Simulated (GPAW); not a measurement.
# How AgI absorbs and reflects light

Aim: the dielectric function of AgI, and the optical constants that follow from it. The cell comes from an older database entry, whose edges can differ from later determinations, mostly by under a per cent.

Program: GPAW 26.7.0. Level of theory: DFT, LDA, plane-wave PAW (GPAW data sets), scalar-relativistic, RPA, optical limit. Results are calculated unless marked as measured.

Report form: the programs' logs are mostly left out.

The database entry behind the starting cell differs from later determinations by our own check (about 0.3 % short), so it need not match the best structure at ambient conditions.

### 1. The starting structure

The structure is cubic, space group F-43m (No. 216). The conventional cell has a = 6.473 Å, b = 6.473 Å, c = 6.473 Å, α = 90.00°, β = 90.00°, γ = 90.00°. I has 4 Ag at 2.80 Å nearest. Ag has 4 I at 2.80 Å nearest. Farther neighbours and most contacts between anions are not listed.

Structure file:

```
I Ag
1.0
     0.00000    3.23650    3.23650
     3.23650    0.00000    3.23650
     3.23650    3.23650    0.00000
I Ag
1 1
Cartesian
  4.8548 4.8548 4.8548
  0.0000 0.0000 0.0000
```

### 2. Ground state

First the ground state: is it a metal or has it a gap?

This step: DFT, LDA, plane-wave PAW (GPAW data sets), scalar-relativistic, ground state (GPAW 26.7.0).

The input, gs.py:

```python
from ase import Atoms
from ase.dft.bandgap import bandgap
from gpaw import GPAW, PW, FermiDirac

atoms = Atoms(['I', 'Ag'],
              cell=[[0.000000000000, 3.236500000000, 3.236500000000],
                    [3.236500000000, 0.000000000000, 3.236500000000],
                    [3.236500000000, 3.236500000000, 0.000000000000]],
              scaled_positions=[[0.750000000000, 0.750000000000, 0.750000000000],
                                [0.000000000000, 0.000000000000, 0.000000000000]],
              pbc=[True, True, True])
atoms.calc = GPAW(mode=PW(500), xc='LDA', kpts={'size': (6, 6, 6), 'gamma': True},
                  occupations=FermiDirac(0.05), maxiter=150, txt='gs.txt')
print('energy (eV)', atoms.get_potential_energy())
print('Fermi level (eV)', atoms.calc.get_fermi_level())
print('valence electrons', atoms.calc.get_number_of_electrons())
print('gap (eV)', bandgap(atoms.calc, output=None)[0])
print('direct gap (eV)', bandgap(atoms.calc, direct=True, output=None)[0])
atoms.calc.write('gs.gpw')
```

Run with:

```sh
OMP_NUM_THREADS=1 python gs.py
```

Run time: 5.9 s. Hardware: 1 thread of Arm Neoverse V2, shared host; peak memory 0.14 GiB.

This step gave:

| Item | Value |
| --- | --- |
| energy | -6.187 eV |
| Fermi energy | 3.394 eV |
| gap on the k-mesh | 1.054 eV |
| direct gap on the mesh | 1.054 eV |
| electrons | 24 |

There is a gap, 1.05 eV on this mesh (points off the mesh can give less), so no carriers' term is needed.

### 3. Bands for the response

The response needs many more empty bands than the density does.

This step: DFT, LDA, plane-wave PAW (GPAW data sets), scalar-relativistic, bands at fixed density (GPAW 26.7.0).

The input, nscf.py:

```python
from ase.dft.bandgap import bandgap
from gpaw import GPAW, FermiDirac

calc = GPAW('gs.gpw').fixed_density(kpts={'size': (10, 10, 10), 'gamma': True}, nbands=52, convergence={'bands': 46},
                                    occupations=FermiDirac(0.001), txt='nscf.txt')
print('gap (eV)', bandgap(calc, output=None)[0])
print('direct gap (eV)', bandgap(calc, direct=True, output=None)[0])
print('top band over the Fermi level (eV)', min(calc.get_eigenvalues(kpt=k)[45] for k in range(len(calc.get_ibz_k_points()))) - calc.get_fermi_level())
calc.write('full.gpw', mode='all')
```

Run with:

```sh
OMP_NUM_THREADS=1 python nscf.py
```

Run time: 74 s. Hardware: 1 thread; peak memory 0.24 GiB.

### 4. Dielectric function, RPA

Local fields let the induced charge screen the field inside the cell, which as a rule lowers ε, most along directions where the density is uneven.

This step: DFT, LDA, plane-wave PAW (GPAW data sets), scalar-relativistic, RPA, optical limit (GPAW 26.7.0).

The input, df.py:

```python
from gpaw.response.df import DielectricFunction

df = DielectricFunction('full.gpw', frequencies={'type': 'nonlinear', 'domega0': 0.03, 'omega2': 8},
                        ecut=30,
                        eta=0.1,
                        nbands=46,
                        txt='df.txt')
for direction in ['x']:
    df.get_dielectric_function(xc='RPA', direction=direction, filename=f'df_{direction}.csv')
```

Run with:

```sh
OMP_NUM_THREADS=1 python df.py
```

Elapsed: 11 s, on 1 thread; peak memory 0.25 GiB.

Read-outs, printed or worked out from the files:

| Item | Value |
| --- | --- |
| electronic dielectric constant ε∞, mean over x, y and z (by symmetry where fewer were run) | 5.567 |
| centre of weight of the strongest loss peak in the window | 15.93 eV |

The Im ε, E ∥ x has structure finer than the step of the table below, so its rows give means over 1 eV, whole bins alone (the curve runs from 0 to 29.9 eV). Peaks (eV: height): 1.6: 2.41, 3.3: 4.74, 3.7: 4.75, 4.6: 3.78, 5.2: 7.14, 6.4: 5.56.

Sum at mesh points, not converged in k; values under the direct gap are tails of Lorentzian lines. Im ε, E ∥ x against photon energy; means over each step:

```csv
photon energy (eV),"Im ε, E ∥ x"
1,0.499
2,1.59
3,2.87
4,3.48
5,4.69
6,4.77
7,5.02
8,3.80
9,2.04
10,1.85
11,1.37
12,0.948
13,0.751
14,0.706
15,0.836
16,0.698
17,0.632
18,0.533
19,0.413
20,0.456
21,0.403
22,0.383
23,0.354
24,0.306
25,0.283
26,0.285
27,0.272
28,0.276
29,0.250
```

The reflectivity at normal incidence, E ∥ x has structure finer than the step of the table below, so its rows give means over 0.5 eV, whole bins alone (the curve runs from 0 to 29.9 eV). Peaks (eV: height): 1.56: 20.8, 3.30: 24.4, 3.68: 23.6, 5.27: 30.1, 8.52: 38.7, 9.82: 28.0, 11.10: 27.5.

Sum at mesh points, not converged in k. Reflectivity at normal incidence, E ∥ x against photon energy; means over each step:

```csv
photon energy (eV),"reflectivity at normal incidence, E ∥ x (%)"
0.5,16.9
1.0,17.7
1.5,18.7
2.0,17.7
2.5,19.3
3.0,20.1
3.5,22.2
4.0,18.3
4.5,19.3
5.0,24.0
5.5,26.7
6.0,21.7
6.5,25.9
7.0,28.0
7.5,29.5
8.0,32.4
8.5,35.3
9.0,23.5
9.5,23.0
10.0,24.2
10.5,22.5
11.0,26.4
11.5,20.5
12.0,19.1
12.5,15.3
13.0,10.3
13.5,9.71
14.0,7.00
14.5,6.14
15.0,7.05
15.5,9.24
16.0,6.62
16.5,7.26
17.0,7.78
17.5,6.33
18.0,5.44
18.5,6.05
19.0,3.90
19.5,3.13
20.0,4.01
20.5,3.44
21.0,2.93
21.5,3.05
22.0,2.68
22.5,2.77
23.0,2.95
23.5,2.28
24.0,2.34
24.5,1.87
25.0,1.73
25.5,1.60
26.0,1.69
26.5,1.52
27.0,1.60
27.5,1.38
28.0,1.42
28.5,1.65
29.0,1.54
29.5,1.44
```

The loss function −Im 1/ε at q → 0, E ∥ x has structure finer than the step of the table below, so its rows give means over 0.5 eV, whole bins alone (the curve runs from 0 to 29.9 eV). Peaks (eV: height): 12.50: 1.40, 13.69: 1.26, 15.63: 1.16, 17.39: 1.28, 18.62: 1.25, 20.06: 0.977.

Sum at mesh points, not converged in k; values under the direct gap are tails of Lorentzian lines. Loss function −Im 1/ε at q → 0, E ∥ x against energy loss; means over each step:

energy loss (eV), loss function −Im 1/ε at q → 0, E ∥ x and a bar:
```
      0.5       0.00 
      1.0       0.02 
      1.5       0.03 #
      2.0       0.04 #
      2.5       0.05 #
      3.0       0.06 #
      3.5       0.09 ##
      4.0       0.12 ###
      4.5       0.11 ###
      5.0       0.08 ##
      5.5       0.15 ###
      6.0       0.19 ####
      6.5       0.16 ####
      7.0       0.20 #####
      7.5       0.22 #####
      8.0       0.25 ######
      8.5       0.34 ########
      9.0       0.50 ############
      9.5       0.45 ##########
     10.0       0.56 #############
     10.5       0.57 #############
     11.0       0.69 ################
     11.5       0.93 ######################
     12.0       1.03 ########################
     12.5       1.29 ##############################
     13.0       1.18 ############################
     13.5       1.12 ##########################
     14.0       1.06 #########################
     14.5       0.91 #####################
     15.0       0.85 ####################
     15.5       1.09 #########################
     16.0       1.02 ########################
     16.5       1.06 #########################
     17.0       1.15 ###########################
     17.5       1.17 ###########################
     18.0       1.06 #########################
     18.5       1.17 ###########################
     19.0       0.94 ######################
     19.5       0.80 ###################
     20.0       0.92 #####################
     20.5       0.86 ####################
     21.0       0.78 ##################
     21.5       0.80 ###################
     22.0       0.74 #################
     22.5       0.75 ##################
     23.0       0.79 ##################
     23.5       0.66 ###############
     24.0       0.67 ################
     24.5       0.58 #############
     25.0       0.55 #############
     25.5       0.53 ############
     26.0       0.55 #############
     26.5       0.51 ############
     27.0       0.52 ############
     27.5       0.47 ###########
     28.0       0.49 ###########
     28.5       0.53 ############
     29.0       0.49 ###########
     29.5       0.47 ###########
```

The Im ε, E ∥ x has structure finer than the step of the table below, so its rows give means over 1 eV, whole bins alone (the curve runs from 0 to 29.9 eV). Peaks (eV: height): without local fields 1.6: 2.35, 3.3: 4.81, 3.7: 4.83, 5.2: 9.08, 6.4: 9.17; with local fields 1.6: 2.41, 3.3: 4.74, 3.7: 4.75, 4.6: 3.78, 5.2: 7.14, 6.4: 5.56.

Sum at mesh points, not converged in k; values under the direct gap are tails of Lorentzian lines. Im ε, E ∥ x against photon energy; means over each step:

```csv
photon energy (eV),without local fields,with local fields
1,0.489,0.499
2,1.55,1.59
3,2.90,2.87
4,3.60,3.48
5,5.77,4.69
6,6.87,4.77
7,7.01,5.02
8,4.12,3.80
9,2.35,2.04
10,1.98,1.85
11,1.31,1.37
12,0.961,0.948
13,0.835,0.751
14,0.826,0.706
15,0.976,0.836
16,0.757,0.698
17,0.562,0.632
18,0.477,0.533
19,0.397,0.413
20,0.362,0.456
21,0.334,0.403
22,0.290,0.383
23,0.250,0.354
24,0.235,0.306
25,0.219,0.283
26,0.202,0.285
27,0.197,0.272
28,0.189,0.276
29,0.167,0.250
```

At chosen wavelengths:

```csv
wavelength (nm),n,k,R (%),1/α
800,2.63,0.318,20.7,200 nm
633,2.39,0.284,17.4,177 nm
532,2.50,0.288,18.9,147 nm
450,2.47,0.485,19.5,74 nm
405,2.42,0.441,18.5,73 nm
365,2.39,0.947,22.8,31 nm
308,2.02,0.682,15.7,36 nm
```

Below the direct gap, k and the depth come from the tails of the Lorentzian lines, not from transitions.

Rows near the edge hang on the gap, which this functional as a rule makes too small, and phonon-assisted absorption is left out.

### 5. Results

- electronic dielectric constant ε∞, mean over x, y and z (by symmetry where fewer were run) (RPA): 5.57
- centre of weight of the strongest loss peak in the window, first axis: 15.9 eV

What this shows: At this level (LDA, RPA) AgI has ε∞ = 5.57 and n = 2.46 at 1550 nm. On the mesh the gap is 1.05 eV and the least direct gap 1.05 eV. Local fields change the static value along x from 6.15 to 5.57 (-9 %). Excitons and phonon-assisted transitions are missing; LDA gaps are as a rule too small, which pulls the onset down and ε∞ up. Spin-orbit coupling is left out although heavy atoms are present. In this version of GPAW the matrix elements of the optical limit are incomplete, which can lower ε − 1 by up to a tenth where first-row anions or d states rule, and shift it by more in d metals. The sum runs over mesh points 0.17 Å⁻¹ apart with no interpolation, so peaks are partly noise of the mesh; over so small a direct gap single mesh points weigh heavily, so ε∞, n and their changes from run to run can be far off.

[Machine, clock and banner lines and Python warnings are left out of the logs.]

[Logs are printed without paths, hosts, clocks, repeated set-up lines and the standing remarks that a program may print on its own settings, such as how far it seeks lower states.]

[Hosts, paths, dates, database ids (printed as entryN), source tags and the programs' standing remarks are cut or masked in the printed files.]
